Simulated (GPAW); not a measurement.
**Optical response of GaSb**

Aim: the dielectric function of GaSb, and the optical constants that follow from it. The cell comes from an older database entry, whose edges can differ from later determinations, mostly by under a per cent.

Method: DFT, PBE, plane-wave PAW (GPAW data sets), scalar-relativistic, RPA, optical limit, in GPAW 26.7.0.

Report form: the programs' logs are mostly left out.

The database entry behind the starting cell differs from later determinations by our own check (about 0.4 % long), so it need not match the best structure at ambient conditions.

## Step 1: The starting structure

Symmetry: F-43m, No. 216, cubic system. Conventional cell: a = 6.118 Å, b = 6.118 Å, c = 6.118 Å, α = 90.00°, β = 90.00°, γ = 90.00°. Nearest to Sb lie 4 Ga at 2.65 Å. Ga has 4 Sb at 2.65 Å nearest. Farther neighbours are not listed.

## Step 2: Ground state

First the ground state: is it a metal or has it a gap?

This step: DFT, PBE, plane-wave PAW (GPAW data sets), scalar-relativistic, ground state (GPAW 26.7.0).

Contents of gs.py:

```python
from ase import Atoms
from ase.dft.bandgap import bandgap
from gpaw import GPAW, PW, FermiDirac

atoms = Atoms(['Sb', 'Ga'],
              cell=[[0.000000000000, 3.059000000000, 3.059000000000],
                    [3.059000000000, 0.000000000000, 3.059000000000],
                    [3.059000000000, 3.059000000000, 0.000000000000]],
              scaled_positions=[[0.750000000000, 0.750000000000, 0.750000000000],
                                [0.000000000000, 0.000000000000, 0.000000000000]],
              pbc=[True, True, True])
atoms.calc = GPAW(mode=PW(500), xc='PBE', kpts={'size': (6, 6, 6), 'gamma': True},
                  occupations=FermiDirac(0.05), maxiter=150, txt='gs.txt')
print('energy (eV)', atoms.get_potential_energy())
print('Fermi level (eV)', atoms.calc.get_fermi_level())
print('valence electrons', atoms.calc.get_number_of_electrons())
print('gap (eV)', bandgap(atoms.calc, output=None)[0])
print('direct gap (eV)', bandgap(atoms.calc, direct=True, output=None)[0])
atoms.calc.write('gs.gpw')
```

On the command line:

```
$ OMP_NUM_THREADS=1 python gs.py
```

Wall time 8.4 s (1 thread of Arm Neoverse V1, shared host); peak memory 0.14 GiB.

This step gave:

```
energy       : -7.611 eV
Fermi energy : 4.970 eV
electrons    : 18
```

The gap, 0.09 eV, is so small that the occupations stay smeared, and the carriers that the smearing makes get a Drude term.

## Step 3: Bands for the response

At the fixed density, many empty bands are solved on the mesh of the response, since the spectrum sums over them.

This step: DFT, PBE, plane-wave PAW (GPAW data sets), scalar-relativistic, bands at fixed density (GPAW 26.7.0).

Contents of nscf.py:

```python
from ase.dft.bandgap import bandgap
from gpaw import GPAW, FermiDirac

calc = GPAW('gs.gpw').fixed_density(kpts={'size': (10, 10, 10), 'gamma': True}, nbands=44, convergence={'bands': 38},
                                    occupations=FermiDirac(0.05), txt='nscf.txt')
print('gap (eV)', bandgap(calc, output=None)[0])
print('direct gap (eV)', bandgap(calc, direct=True, output=None)[0])
print('top band over the Fermi level (eV)', min(calc.get_eigenvalues(kpt=k)[37] for k in range(len(calc.get_ibz_k_points()))) - calc.get_fermi_level())
calc.write('full.gpw', mode='all')
```

On the command line:

```
$ OMP_NUM_THREADS=1 python nscf.py
```

Elapsed: 95 s, on 1 thread; peak memory 0.21 GiB.

## Step 4: Dielectric function, RPA

Transitions between filled and empty bands, summed over the zone, give the optical response, so mesh, band count and broadening shape it.

The induced potential is part of this response.

This step: DFT, PBE, plane-wave PAW (GPAW data sets), scalar-relativistic, RPA, optical limit (GPAW 26.7.0).

Contents of df.py:

```python
from gpaw.response.df import DielectricFunction

df = DielectricFunction('full.gpw', frequencies={'type': 'nonlinear', 'domega0': 0.03, 'omega2': 8},
                        ecut=60,
                        eta=0.1,
                        nbands=38,
                        rate=0.1,
                        txt='df.txt')
for direction in ['x']:
    df.get_dielectric_function(xc='RPA', direction=direction, filename=f'df_{direction}.csv')
```

On the command line:

```
$ OMP_NUM_THREADS=1 python df.py
```

Run time: 14 s. Hardware: 1 thread; peak memory 0.3 GiB.

Numbers from this step:

```
centre of weight of the strongest loss peak in the window : 15.01 eV
```

The Im ε, E ∥ x has structure finer than the step of the table below, so its rows give means over 1 eV, whole bins alone (the curve runs from 0.305 to 21.9 eV). Peaks (eV: height): 1.2: 13.8, 1.6: 31.1, 2.8: 14.7, 3.6: 31.5, 4.5: 16.1.

Sum at mesh points, not converged in k. Im ε, E ∥ x against photon energy; means over each step:

```tsv
photon energy (eV)	Im ε, E ∥ x
1	7.75
2	14.6
3	14.9
4	15.2
5	9.16
6	4.24
7	2.57
8	1.80
9	1.37
10	0.933
11	0.629
12	0.511
13	0.399
14	0.295
15	0.297
16	0.233
17	0.167
18	0.165
19	0.122
20	0.120
21	0.102
```

Values under 1 per cm are given as 1; sum at mesh points, not converged in k. Absorption coefficient, E ∥ x against photon energy:

```tsv
photon energy (eV)	absorption coefficient, E ∥ x (1/cm)
0.492	57557
1.010	52209
1.486	3.1e5
1.985	3.2e5
2.508	4.1e5
3.018	4.8e5
3.510	1.1e6
3.980	9.6e5
4.516	1.4e6
4.981	1.6e6
5.515	1.3e6
6.021	1.3e6
6.494	1.4e6
6.985	1.3e6
7.496	1.3e6
8.026	1.2e6
8.516	1.2e6
9.023	1.3e6
9.483	1.2e6
10.026	1.2e6
10.519	1.1e6
11.029	1.0e6
11.479	9.7e5
12.023	9.7e5
12.504	8.6e5
13.000	8.8e5
13.512	6.5e5
14.040	6.2e5
14.493	5.3e5
14.960	5.9e5
15.536	4.6e5
16.031	3.9e5
16.541	3.5e5
16.959	2.7e5
17.496	2.4e5
18.049	2.7e5
18.504	2.3e5
18.969	1.9e5
19.447	1.7e5
20.061	1.7e5
20.438	1.8e5
20.953	1.6e5
21.482	1.5e5
```

The Im ε, E ∥ x has structure finer than the step of the table below, so its rows give means over 1 eV, whole bins alone (the curve runs from 0.305 to 21.9 eV). Peaks (eV: height): without local fields 1.6: 33.1, 2.8: 17.1, 3.6: 35.3, 4.4: 18.1; with local fields 1.2: 13.8, 1.6: 31.1, 2.8: 14.7, 3.6: 31.5, 4.5: 16.1.

Sum at mesh points, not converged in k. Im ε, E ∥ x against photon energy; means over each step:

```tsv
photon energy (eV)	without local fields	with local fields
1	8.36	7.75
2	15.8	14.6
3	18.6	14.9
4	17.1	15.2
5	9.20	9.16
6	4.47	4.24
7	2.61	2.57
8	1.89	1.80
9	1.27	1.37
10	0.848	0.933
11	0.610	0.629
12	0.493	0.511
13	0.314	0.399
14	0.271	0.295
15	0.220	0.297
16	0.146	0.233
17	0.117	0.167
18	0.112	0.165
19	0.0843	0.122
20	0.0762	0.120
21	0.0592	0.102
```

The loss function −Im 1/ε at q → 0, E ∥ x has structure finer than the step of the table below, so its rows give means over 1 eV, whole bins alone (the curve runs from 0.305 to 21.9 eV). Peaks (eV: height): 14.2: 3.65, 15.3: 3.87, 16.0: 3.77.

Sum at mesh points, not converged in k. The loss function −Im 1/ε at q → 0, E ∥ x by energy loss; means over each step:

```tsv
energy loss (eV)	loss function −Im 1/ε at q → 0, E ∥ x
1	0.0193
2	0.0525
3	0.0478
4	0.0695
5	0.0706
6	0.129
7	0.174
8	0.243
9	0.309
10	0.409
11	0.651
12	1.11
13	1.63
14	3.19
15	3.20
16	3.05
17	1.86
18	1.15
19	0.680
20	0.495
21	0.363
```

The reflectivity at normal incidence, E ∥ x has structure finer than the step of the table below, so its rows give means over 1 eV, whole bins alone (the curve runs from 0.305 to 21.9 eV). Peaks (eV: height): 1.6: 56.8, 3.7: 68.3, 5.3: 69.3, 6.9: 61.6, 7.8: 61.7, 9.0: 60.2, 10.2: 58.7.

Sum at mesh points, not converged in k. The reflectivity at normal incidence, E ∥ x by photon energy; means over each step:

```tsv
photon energy (eV)	reflectivity at normal incidence, E ∥ x (%)
1	40.5
2	42.6
3	43.1
4	52.9
5	61.6
6	55.7
7	56.0
8	53.4
9	51.7
10	52.2
11	49.7
12	42.6
13	42.1
14	30.1
15	20.6
16	16.7
17	10.7
18	6.92
19	4.98
20	3.46
21	2.72
```

Optical constants at common wavelengths, from n + ik = √ε:

```tsv
wavelength (nm)	n	k	R (%)	1/α
1550	4.04	0.343	36.7	359 nm
1064	4.93	1.345	46.7	63 nm
633	3.63	1.467	38.4	34 nm
450	3.49	2.095	43.1	17 nm
405	3.59	1.578	39.0	20 nm
365	4.20	2.527	49.7	11 nm
193	0.98	2.016	51.0	7.6 nm
```

In reflection the computed colour is grey: x = 0.309, y = 0.321, luminous reflectivity 39 %.

## Step 5: What came out

```
centre of weight of the strongest loss peak in the window, first axis : 15.0 eV
```

**Reading.** At this level (PBE, RPA) GaSb is a semimetal or has a tiny gap, with few carriers whose number hangs on mesh and smearing,. The mesh is too coarse to trust the carriers' weight, the reflectivity or the colour to better than tens of per cent. In reflection the computed colour is grey: x = 0.309, y = 0.321, luminous reflectivity 39 %. The carriers' damping of 0.1 eV is typed, not computed; it shapes the response at the lowest energies. Spin-orbit coupling is left out although heavy atoms are present. The gap is so small that the smearing puts carriers across it; at a true gap they would be absent, and excitons are missing too. GPAW's carrier term has the form −ωp²/(ω + i·rate)², which damps like twice the rate and fails at low energy, so the curves leave the lowest energies out. The sum runs over mesh points 0.18 Å⁻¹ apart with no interpolation, so peaks are partly noise of the mesh, and the Drude plasma energy, a sum over the Fermi surface, isn't converged.

[Machine, clock and banner lines and Python warnings are left out of the logs.]

[Logs are printed without paths, hosts, clocks, repeated set-up lines and the standing remarks that a program may print on its own settings, such as how far it seeks lower states.]

[Hosts, paths, dates, database ids (printed as entryN), source tags and the programs' standing remarks are cut or masked in the printed files.]
